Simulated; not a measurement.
# BeSe (F-43m): birefringence under uniaxial strain

Cubic BeSe (F-43m) is strained along the cube axis z = [001] with x and y held fixed, and the static electronic response is computed along x and z.

Cell: a, b, c = 3.585, 3.585, 3.585 Å (primitive vectors), 2 atoms.

Method: PBE, independent particles, k-mesh 8×8×8 with interpolation inside its cells, Gaussian parameter 0.1 eV.

Launch of the response step: `dft run input.yaml --threads 4 --pin off --max-ram 8192MiB --backend cpu --events-out ev --progress --plain --runs-dir out`. The series took 1.9 min in all, on 4 threads of AMD EPYC (Zen 3), on a shared host.

```
strain along z (%)  ε∞ along x  ε∞ along z  ε_z − ε_x
              -2.0           ?           ?          ?
              -1.0      6.5562      6.5028    -0.0534
              +0.0      6.5227      6.5227    +0.0000
              +1.0      6.4916      6.5447    +0.0531
              +2.0      6.4626      6.5688    +0.1061
              +3.0      6.4359      6.5949    +0.1590
```

To first order the splitting is linear in the strain, ε_z − ε_x = −ε² (p₁₁ − p₁₂) · strain.

Working, on the rows shown:

| x = strain | y = ε_z − ε_x |
| --- | --- |
| -0.01 | -0.0534 |
| 0 | 0 |
| 0.01 | 0.0531 |
| 0.02 | 0.1061 |
| 0.03 | 0.159 |

Means: x̄ = 0.01, ȳ = 0.05296. Σ(x − x̄)(y − ȳ) = 0.005309, Σ(x − x̄)² = 0.001. Slope = 0.005309 / 0.001 = 5.309; intercept = ȳ − slope · x̄ = -0.00013. The line misses the rows shown by at most 0.00018.

**Question.** What does the fit predict for the withheld row, and how well does it do?

**Answer.** At x = -0.02 the line gives y = -0.10631. The run gave -0.1070, so the extrapolation is off by 0.00069, 0.3 % of the range in the table.

Between the rows on either side of x = 0 the slope is (0.0531 − -0.0534) / (0.01 − (-0.01)) = 5.325. So p₁₁ − p₁₂ = −5.32 / 6.52² = -0.125, and 1 % of strain gives n_z − n_x = +0.0104. These are long-wavelength values at fixed fractional positions; over small gaps they hang strongly on the gap. The cell comes from an older database entry, whose edges can be off by a per cent or so. Excitons are left out and so are local fields; PBE gaps are as a rule too small. Spin-orbit coupling is left out.

[Logs are printed without paths, hosts, clocks, repeated set-up lines and the standing remarks that a program may print on its own settings, such as how far it seeks lower states.]
